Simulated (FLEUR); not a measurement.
## Magnetic state of GdS from several starts

A self-consistent run ends on one state, which hangs on the start. Several orders of GdS are started in FLEUR and their energies compared.

Main program and level: FLEUR MaX-R8.1; PBE with U = 6.7 eV, J = 0.7 eV on Gd f; all-electron FLAPW, Dirac cores, scalar-relativistic bands.

Report form: the programs' logs are mostly left out.

## Step 1: Starting point

Symmetry: Fm-3m, No. 225, cubic system. Conventional cell: a = 5.591 Å, b = 5.591 Å, c = 5.591 Å, α = 90.00°, β = 90.00°, γ = 90.00°. Nearest to Gd lie 6 S at 2.80 Å. Nearest to S lie 6 Gd at 2.80 Å. Farther neighbours and most contacts between anions are not listed.

As a file:

```xyz
2
Lattice="0.0000 2.7956 2.7956 2.7956 0.0000 2.7956 2.7956 2.7956 0.0000" Properties=species:S:1:pos:R:3 pbc="T T T"
Gd    0.0000    0.0000    0.0000
S     2.7956    2.7956    2.7956
```

The cell comes from a database of computed structures and need not be the stable phase.

## Step 2: Order 1, typed as ferro +

The parallel start is the test of whether parallel moments hold. A Hubbard U acts on the open shell, since semilocal functionals spread its electrons too much.

The file n_mmp_mat seeds the f occupations with whole cubic orbitals by Hund's first rule, so that the U acts from the first pass. inpgen writes inp.xml from crystal.txt; cutoffs, mixing, functional, smearing and local orbitals are then set in the file. The k list default-1 (kpts.xml, not shown) is a Γ-centred 6×6×6 mesh; where the ranks do not divide the number of points, some are split in two of half the weight.

inp.xml reads:

```
<?xml version="1.0" encoding="UTF-8" standalone="no"?>
<fleurInput fleurInputVersion="0.39">
   <comment>
      GdS
   </comment>
   <calculationSetup>
      <cutoffs Kmax="3.69" Gmax="11.1" GmaxXC="11.1" numbands="0"/>
      <scfLoop itmax="130" minDistance="0.0001" maxIterBroyd="15" imix="Anderson" alpha="0.05" precondParam="0.0" spinf="2.0" sdNocoIR="T"/>
      <coreElectrons ctail="T" frcor="F" kcrel="0" coretail_lmax="0"/>
      <xcFunctional name="pbe" relativisticCorrections="F"/>
      <magnetism jspins="2"/>
      <soc l_soc="F" theta="0.0" phi="0.0" spav="F"/>
      <expertModes spex="0" secvar="F"/>
      <geometryOptimization l_f="F" forcealpha="1.0" forcemix="BFGS" epsdisp="0.00001" epsforce="0.00001"/>
      <ldaU l_linMix="F" mixParam="0.05" spinf="1.0"/>
   </calculationSetup>
   <cell>
      <bzIntegration valenceElectrons="24.0" mode="hist" fermiSmearingEnergy="0.00183747">
         <kPointListSelection listName="default-1"/>
         <xi:include xmlns:xi="http://www.w3.org/2001/XInclude" href="kpts.xml"> </xi:include>
      </bzIntegration>
      <xi:include xmlns:xi="http://www.w3.org/2001/XInclude" href="sym.xml"> </xi:include>
      <bulkLattice scale="1.0">
         <bravaisMatrix>
            <row-1>    0.0000000000000000     5.2829153233779733     5.2829153233779733</row-1>
            <row-2>    5.2829153233779733     0.0000000000000000     5.2829153233779733</row-2>
            <row-3>    5.2829153233779733     5.2829153233779733     0.0000000000000000</row-3>
         </bravaisMatrix>
      </bulkLattice>
   </cell>
   <atomSpecies>
      <species name="Gadolinium7.000" element="Gd" atomicNumber="64">
         <mtSphere radius="2.8" gridPoints="925" logIncrement="0.014"/>
         <atomicCutoffs lmax="10" lnonsphr="8"/>
         <electronConfig flipSpins="F">
            <coreConfig>(1s1/2) (2s1/2) (2p1/2) (2p3/2) (3s1/2) (3p1/2) (3p3/2) (4s1/2) (3d3/2) (3d5/2) (4p1/2) (4p3/2) (4d3/2) (4d5/2)</coreConfig>
            <valenceConfig>(5s1/2) (5p1/2) (5p3/2) (6s1/2) (4f5/2) (4f7/2) (5d3/2) (5d5/2)</valenceConfig>
            <stateOccupation state="(4f5/2)" spinUp="2.5" spinDown="0.5"/>
            <stateOccupation state="(4f7/2)" spinUp="4.0" spinDown="0.0"/>
            <stateOccupation state="(5d3/2)" spinUp="0.4" spinDown="0.0"/>
            <stateOccupation state="(5d5/2)" spinUp="0.6" spinDown="0.0"/>
         </electronConfig>
         <energyParameters s="6" p="6" d="5" f="4"/>
         <ldaU l="3" U="6.7" J="0.7" l_amf="F"/>
         <lo type="SCLO" l="0" n="5" eDeriv="0"/>
         <lo type="SCLO" l="1" n="5" eDeriv="0"/>
      </species>
      <species name="Sulfur (S)" element="S" atomicNumber="16">
         <mtSphere radius="2.03" gridPoints="671" logIncrement="0.017"/>
         <atomicCutoffs lmax="8" lnonsphr="6"/>
         <electronConfig flipSpins="F">
            <coreConfig>(1s1/2) (2s1/2) (2p1/2) (2p3/2)</coreConfig>
            <valenceConfig>(3s1/2) (3p1/2) (3p3/2)</valenceConfig>
            <stateOccupation state="(3p1/2)" spinUp="0.666667" spinDown="0.666667"/>
            <stateOccupation state="(3p3/2)" spinUp="1.333333" spinDown="1.333333"/>
         </electronConfig>
         <energyParameters s="3" p="3" d="3" f="4"/>
      </species>
   </atomSpecies>
   <atomGroups>
      <atomGroup species="Gadolinium7.000">
         <relPos label="                   1">.0000000000 .0000000000 .0000000000</relPos>
         <force calculate="T" relaxXYZ="TTT"/>
      </atomGroup>
      <atomGroup species="Sulfur (S)">
         <relPos label="                   2">1.000/2.000 1.000/2.000 1.000/2.000</relPos>
         <force calculate="T" relaxXYZ="TTT"/>
      </atomGroup>
   </atomGroups>
   <output dos="F" band="F" slice="F">
      <bandDOS minEnergy="-.5*Htr" maxEnergy="0.5*Htr" sigma="0.015" storeEVData="T"/>
      <plotting iplot="0" polar="F">
         <plot TwoD="T" vec1="  1.0  0.0  0.0" vec2="  0.0  1.0  0.0" vec3="  0.0  0.0  1.0" zero="  0.0  0.0  0.0" file="plot"/>
      </plotting>
      <moessbauerParams electricFieldGradient="F" isomerShift="F" coreHyperfine="F" valenceHyperfine="F"/>
   </output>
</fleurInput>
```

crystal.txt reads:

```
GdS
&input film=F cartesian=F /
0.00000000000  2.79559839630  2.79559839630
2.79559839630  0.00000000000  2.79559839630
2.79559839630  2.79559839630  0.00000000000
1.8897261246
1.0 1.0 1.0

2
64 0.00000000000  0.00000000000  0.00000000000 : 7.000
16 0.50000000000  0.50000000000  0.50000000000

&kpt div1=6 div2=6 div3=6 gamma=T /
```

The run is started by

```console
$ OMP_NUM_THREADS=1 inpgen -f crystal.txt > inpgen.log  # inp.xml is then edited as shown
$ OMP_NUM_THREADS=1 mpirun -n 4 fleur_MPI > fleur.log
```

Run time: 9.7 s. Hardware: 4 MPI ranks of Intel Xeon Platinum 8488C (Sapphire Rapids), shared host; peak memory 0.21 GiB; 38 s of CPU time.

Read from the output:

* free energy: -317826.2023 eV
* program's band gap on this mesh (in a metal only a level spacing): 0 eV
* magnetization: 7.080 μB
* final state: ferromagnetic
* largest moment: 7.064 μB

After 15 cycles the largest moment stands at 7.06 μB.

## Step 3: Run 2 (antiferro q=(0,0,1/2) +-)

Another pattern of signs weighs the neighbour shells otherwise.

This order needs a doubled cell of 4 atoms. The mesh is halved along the doubled vector, so that both cells sample the same points. The k list default-1 (kpts.xml, not shown) is a Γ-centred 6×6×3 mesh.

inp.xml, as its differences from that of step 2:

```diff
@@ -17,3 +17,3 @@
    <cell>
-      <bzIntegration valenceElectrons="24.0" mode="hist" fermiSmearingEnergy="0.00183747">
+      <bzIntegration valenceElectrons="48.0" mode="hist" fermiSmearingEnergy="0.00183747">
          <kPointListSelection listName="default-1"/>
@@ -26,3 +26,3 @@
             <row-2>    5.2829153233779733     0.0000000000000000     5.2829153233779733</row-2>
-            <row-3>    5.2829153233779733     5.2829153233779733     0.0000000000000000</row-3>
+            <row-3>   10.5658306467559466    10.5658306467559466     0.0000000000000000</row-3>
          </bravaisMatrix>
@@ -41,2 +41,18 @@
             <stateOccupation state="(5d5/2)" spinUp="0.6" spinDown="0.0"/>
+         </electronConfig>
+         <energyParameters s="6" p="6" d="5" f="4"/>
+         <ldaU l="3" U="6.7" J="0.7" l_amf="F"/>
+         <lo type="SCLO" l="0" n="5" eDeriv="0"/>
+         <lo type="SCLO" l="1" n="5" eDeriv="0"/>
+      </species>
+      <species name="Gadolinium-7.000" element="Gd" atomicNumber="64">
+         <mtSphere radius="2.8" gridPoints="925" logIncrement="0.014"/>
+         <atomicCutoffs lmax="10" lnonsphr="8"/>
+         <electronConfig flipSpins="F">
+            <coreConfig>(1s1/2) (2s1/2) (2p1/2) (2p3/2) (3s1/2) (3p1/2) (3p3/2) (4s1/2) (3d3/2) (3d5/2) (4p1/2) (4p3/2) (4d3/2) (4d5/2)</coreConfig>
+            <valenceConfig>(5s1/2) (5p1/2) (5p3/2) (6s1/2) (4f5/2) (4f7/2) (5d3/2) (5d5/2)</valenceConfig>
+            <stateOccupation state="(4f5/2)" spinUp="0.5" spinDown="2.5"/>
+            <stateOccupation state="(4f7/2)" spinUp="0.0" spinDown="4.0"/>
+            <stateOccupation state="(5d3/2)" spinUp="0.0" spinDown="0.4"/>
+            <stateOccupation state="(5d5/2)" spinUp="0.0" spinDown="0.6"/>
          </electronConfig>
@@ -64,4 +80,9 @@
       </atomGroup>
+      <atomGroup species="Gadolinium-7.000">
+         <relPos label="                   2">.0000000000 .0000000000 1.000/2.000</relPos>
+         <force calculate="T" relaxXYZ="TTT"/>
+      </atomGroup>
       <atomGroup species="Sulfur (S)">
-         <relPos label="                   2">1.000/2.000 1.000/2.000 1.000/2.000</relPos>
+         <relPos label="                   3">1.000/2.000 1.000/2.000 1.000/4.000</relPos>
+         <relPos label="                   4">1.000/2.000 1.000/2.000 -1.000/4.000</relPos>
          <force calculate="T" relaxXYZ="TTT"/>
```

crystal.txt reads:

```
GdS
&input film=F cartesian=F /
0.00000000000  2.79559839630  2.79559839630
2.79559839630  0.00000000000  2.79559839630
5.59119679260  5.59119679260  0.00000000000
1.8897261246
1.0 1.0 1.0

4
64 0.00000000000  0.00000000000  0.00000000000 : 7.000
64 0.00000000000  0.00000000000  0.50000000000 : -7.000
16 0.50000000000  0.50000000000  0.25000000000
16 0.50000000000  0.50000000000  0.75000000000

&kpt div1=6 div2=6 div3=3 gamma=T /
```

Run time: 40 s. Hardware: 4 MPI ranks; peak memory 0.45 GiB.

Spin moment in the muffin-tin sphere by atom:

```csv
atom,spin moment in the muffin-tin sphere (μB)
Gd1,7.16
Gd2,-7.16
S3,0.00
S4,0.00
```

This step gave:

```yaml
free_energy: -635652.4606 eV
program_s_band_gap_on_this_mesh_in_a_metal_only_a_level_spacing: 1.88e-5 eV
magnetization: 0 μB
final_state: antiferromagnetic
```

It lies 28.0 meV a seeded atom under the first start, and its largest moment is 7.16 μB against 7.06 μB.

## Step 4: Order 3, typed as antiferro q=(0,1/2,1/2) +-

An opposed order shows whether neighbours prefer unlike signs.

The cell is doubled to 4 atoms to hold this order. The mesh is halved along the doubled vector, so that both cells sample the same points. The k list default-1 (kpts.xml, not shown) is a Γ-centred 6×3×6 mesh.

inp.xml, as its differences from that of step 3:

```diff
@@ -25,4 +25,4 @@
             <row-1>    0.0000000000000000     5.2829153233779733     5.2829153233779733</row-1>
-            <row-2>    5.2829153233779733     0.0000000000000000     5.2829153233779733</row-2>
-            <row-3>   10.5658306467559466    10.5658306467559466     0.0000000000000000</row-3>
+            <row-2>   10.5658306467559466     0.0000000000000000    10.5658306467559466</row-2>
+            <row-3>   10.5658306467559466     5.2829153233779733     5.2829153233779733</row-3>
          </bravaisMatrix>
@@ -81,3 +81,3 @@
       <atomGroup species="Gadolinium-7.000">
-         <relPos label="                   2">.0000000000 .0000000000 1.000/2.000</relPos>
+         <relPos label="                   2">.0000000000 1.000/2.000 .0000000000</relPos>
          <force calculate="T" relaxXYZ="TTT"/>
@@ -85,4 +85,7 @@
       <atomGroup species="Sulfur (S)">
-         <relPos label="                   3">1.000/2.000 1.000/2.000 1.000/4.000</relPos>
-         <relPos label="                   4">1.000/2.000 1.000/2.000 -1.000/4.000</relPos>
+         <relPos label="                   3">1.000/2.000 .0000000000 1.000/2.000</relPos>
+         <force calculate="T" relaxXYZ="TTT"/>
+      </atomGroup>
+      <atomGroup species="Sulfur (S)">
+         <relPos label="                   4">1.000/2.000 1.000/2.000 1.000/2.000</relPos>
          <force calculate="T" relaxXYZ="TTT"/>
```

crystal.txt reads:

```
GdS
&input film=F cartesian=F /
0.00000000000  2.79559839630  2.79559839630
5.59119679260  0.00000000000  5.59119679260
5.59119679260  2.79559839630  2.79559839630
1.8897261246
1.0 1.0 1.0

4
64 0.00000000000  0.00000000000  0.00000000000 : 7.000
64 0.00000000000  0.50000000000  0.00000000000 : -7.000
16 0.50000000000  0.00000000000  0.50000000000
16 0.50000000000  0.50000000000  0.50000000000

&kpt div1=6 div2=3 div3=6 gamma=T /
```

Wall time 46 s (4 MPI ranks); peak memory 0.48 GiB; 3 min of CPU time.

Spin moment in the muffin-tin sphere by atom:

```csv
atom,spin moment in the muffin-tin sphere (μB)
Gd1,7.10
Gd2,-7.10
S3,0.01
S4,-0.01
```

Read from the output:

```
free energy                                                       : -635652.4253 eV
program's band gap on this mesh (in a metal only a level spacing) : 0 eV
magnetization                                                     : 0 μB
final state                                                       : antiferromagnetic
```

It lies 10.3 meV a seeded atom under the first start, and its largest moment is 7.10 μB against 7.06 μB.

## Step 5: Another try

A slip in the input shows what the program catches and what it lets pass.

inp.xml, as its differences from that of step 2:

```diff
@@ -7,6 +7,6 @@
       <cutoffs Kmax="3.69" Gmax="11.1" GmaxXC="11.1" numbands="0"/>
-      <scfLoop itmax="130" minDistance="0.0001" maxIterBroyd="15" imix="Anderson" alpha="0.05" precondParam="0.0" spinf="2.0" sdNocoIR="T"/>
+      <scfLoop itmax="75" minDistance="0.0001" maxIterBroyd="15" imix="Anderson" alpha="0.05" precondParam="0.0" spinf="2.0" sdNocoIR="T"/>
       <coreElectrons ctail="T" frcor="F" kcrel="0" coretail_lmax="0"/>
       <xcFunctional name="pbe" relativisticCorrections="F"/>
-      <magnetism jspins="2"/>
+      <magnetism jspins="2" fixed_moment="40.0"/>
       <soc l_soc="F" theta="0.0" phi="0.0" spav="F"/>
```

crystal.txt is that of step 2.

The job ended after 3.8 s (4 MPI ranks; peak memory 0.18 GiB).

The input passed the program's checks, and the first cycle failed.

The program's message: “Not enough wavefunctions”

The fault in the input: a fixed moment that the cell can't hold.

The target is far beyond the moments that this cell's electrons form.

## Step 6: Ranking

Free energies are divided by the number of seeded atoms, so that cells of unlike size compare. Wavevectors q in the names are fractions of the primitive cell's reciprocal vectors.

Orders:

```csv
start,final state,typed order kept,energy over the lowest (meV a seeded atom),largest sphere moment (μB),net moment (μB a primitive cell),mesh matched,CPU time (s)
ferro +,ferromagnetic,yes,27.99,7.064,7.081,yes,37.7
"antiferro q=(0,0,1/2) +-",antiferromagnetic,yes,0,7.156,0,yes,159.1
"antiferro q=(0,1/2,1/2) +-",antiferromagnetic,yes,17.66,7.101,0,yes,181
```

## Step 7: Spin–orbit coupling, moments along [001]

Spin–orbit coupling ties the spins to the lattice and lets orbital moments form.

A new self-consistent run of the start antiferro q=(0,0,1/2) +-, with the moments along z. Here n_mmp_mat seeds f states of whole m by Hund's three rules. The k list default-1 (kpts.xml, not shown) is a Γ-centred 6×6×3 mesh.

inp.xml, as its differences from that of step 2:

```diff
@@ -6,3 +6,3 @@
    <calculationSetup>
-      <cutoffs Kmax="3.69" Gmax="11.1" GmaxXC="11.1" numbands="0"/>
+      <cutoffs Kmax="3.69" Gmax="11.1" GmaxXC="11.1" numbands="128"/>
       <scfLoop itmax="130" minDistance="0.0001" maxIterBroyd="15" imix="Anderson" alpha="0.05" precondParam="0.0" spinf="2.0" sdNocoIR="T"/>
@@ -11,3 +11,3 @@
       <magnetism jspins="2"/>
-      <soc l_soc="F" theta="0.0" phi="0.0" spav="F"/>
+      <soc l_soc="T" theta="0.0" phi="0.0" spav="F"/>
       <expertModes spex="0" secvar="F"/>
@@ -17,3 +17,3 @@
    <cell>
-      <bzIntegration valenceElectrons="24.0" mode="hist" fermiSmearingEnergy="0.00183747">
+      <bzIntegration valenceElectrons="48.0" mode="hist" fermiSmearingEnergy="0.00183747">
          <kPointListSelection listName="default-1"/>
@@ -26,3 +26,3 @@
             <row-2>    5.2829153233779733     0.0000000000000000     5.2829153233779733</row-2>
-            <row-3>    5.2829153233779733     5.2829153233779733     0.0000000000000000</row-3>
+            <row-3>   10.5658306467559466    10.5658306467559466     0.0000000000000000</row-3>
          </bravaisMatrix>
@@ -41,2 +41,18 @@
             <stateOccupation state="(5d5/2)" spinUp="0.6" spinDown="0.0"/>
+         </electronConfig>
+         <energyParameters s="6" p="6" d="5" f="4"/>
+         <ldaU l="3" U="6.7" J="0.7" l_amf="F"/>
+         <lo type="SCLO" l="0" n="5" eDeriv="0"/>
+         <lo type="SCLO" l="1" n="5" eDeriv="0"/>
+      </species>
+      <species name="Gadolinium-7.000" element="Gd" atomicNumber="64">
+         <mtSphere radius="2.8" gridPoints="925" logIncrement="0.014"/>
+         <atomicCutoffs lmax="10" lnonsphr="8"/>
+         <electronConfig flipSpins="F">
+            <coreConfig>(1s1/2) (2s1/2) (2p1/2) (2p3/2) (3s1/2) (3p1/2) (3p3/2) (4s1/2) (3d3/2) (3d5/2) (4p1/2) (4p3/2) (4d3/2) (4d5/2)</coreConfig>
+            <valenceConfig>(5s1/2) (5p1/2) (5p3/2) (6s1/2) (4f5/2) (4f7/2) (5d3/2) (5d5/2)</valenceConfig>
+            <stateOccupation state="(4f5/2)" spinUp="0.5" spinDown="2.5"/>
+            <stateOccupation state="(4f7/2)" spinUp="0.0" spinDown="4.0"/>
+            <stateOccupation state="(5d3/2)" spinUp="0.0" spinDown="0.4"/>
+            <stateOccupation state="(5d5/2)" spinUp="0.0" spinDown="0.6"/>
          </electronConfig>
@@ -64,4 +80,9 @@
       </atomGroup>
+      <atomGroup species="Gadolinium-7.000">
+         <relPos label="                   2">.0000000000 .0000000000 1.000/2.000</relPos>
+         <force calculate="T" relaxXYZ="TTT"/>
+      </atomGroup>
       <atomGroup species="Sulfur (S)">
-         <relPos label="                   2">1.000/2.000 1.000/2.000 1.000/2.000</relPos>
+         <relPos label="                   3">1.000/2.000 1.000/2.000 1.000/4.000</relPos>
+         <relPos label="                   4">1.000/2.000 1.000/2.000 -1.000/4.000</relPos>
          <force calculate="T" relaxXYZ="TTT"/>
```

crystal.txt reads:

```
GdS
&input film=F cartesian=F /
0.00000000000  2.79559839630  2.79559839630
2.79559839630  0.00000000000  2.79559839630
5.59119679260  5.59119679260  0.00000000000
1.8897261246
1.0 1.0 1.0

4
64 0.00000000000  0.00000000000  0.00000000000 : 7.000
64 0.00000000000  0.00000000000  0.50000000000 : -7.000
16 0.50000000000  0.50000000000  0.25000000000
16 0.50000000000  0.50000000000  0.75000000000

&soc 0.0000000 0.0000000 /
&kpt div1=6 div2=6 div3=3 gamma=T /
```

Wall time 3.4 min (4 MPI ranks); peak memory 0.83 GiB.

Spin moment in the muffin-tin sphere by atom:

```csv
atom,spin moment in the muffin-tin sphere (μB)
Gd1,7.15
Gd2,-7.15
S3,0.00
S4,0.00
```

Numbers from this step:

```
free energy                                                       : -635653.1451 eV
program's band gap on this mesh (in a metal only a level spacing) : 6.47e-6 eV
magnetization                                                     : 0 μB
final state                                                       : antiferromagnetic
orbital moment along the spin                                     : -0.00918 μB
```

Orbital moment in the sphere, along the spin axis by atom:

```csv
atom,"orbital moment in the sphere, along the spin axis (μB)"
Gd1,-0.0092
Gd2,0.0092
S3,0.0000
S4,0.0000
```

## Step 8: Results

| Property | Result |
| --- | --- |
| lowest state found | antiferromagnetic (typed antiferro q=(0,0,1/2) +-) |
| largest site spin moment | 7.16 μB |
| next finished state | antiferromagnetic, 17.7 meV a seeded atom higher |
| orbital moment on the atom of largest spin, along its spin (spin–orbit run) | -0.00918 μB |
| spin plus orbital moment | Gd 7.14 μB |

The lowest state found is antiferromagnetic, reached from the start antiferro q=(0,0,1/2) +-, with moments up to 7.16 μB. The next finished state costs 18 meV a seeded atom. The shell is near half filling, where Hund's rules give no orbital moment. This is the lowest of 3 finished starts, no proof of the ground state. The f shell is half filled, so the spin-only picture is fair.

[Logs and program files are shortened in this print: banners, set-up blocks, solver, clock and traceback lines can be left out without a mark of their own.]

[Logs are printed without paths, hosts, clocks, repeated set-up lines and the standing remarks that a program may print on its own settings, such as how far it seeks lower states.]

[Hosts, paths, dates, database ids (printed as entryN), source tags and the programs' standing remarks are cut or masked in the printed files.]

[Where a cell is said to come from a database of computed structures, the database is the Materials Project.]
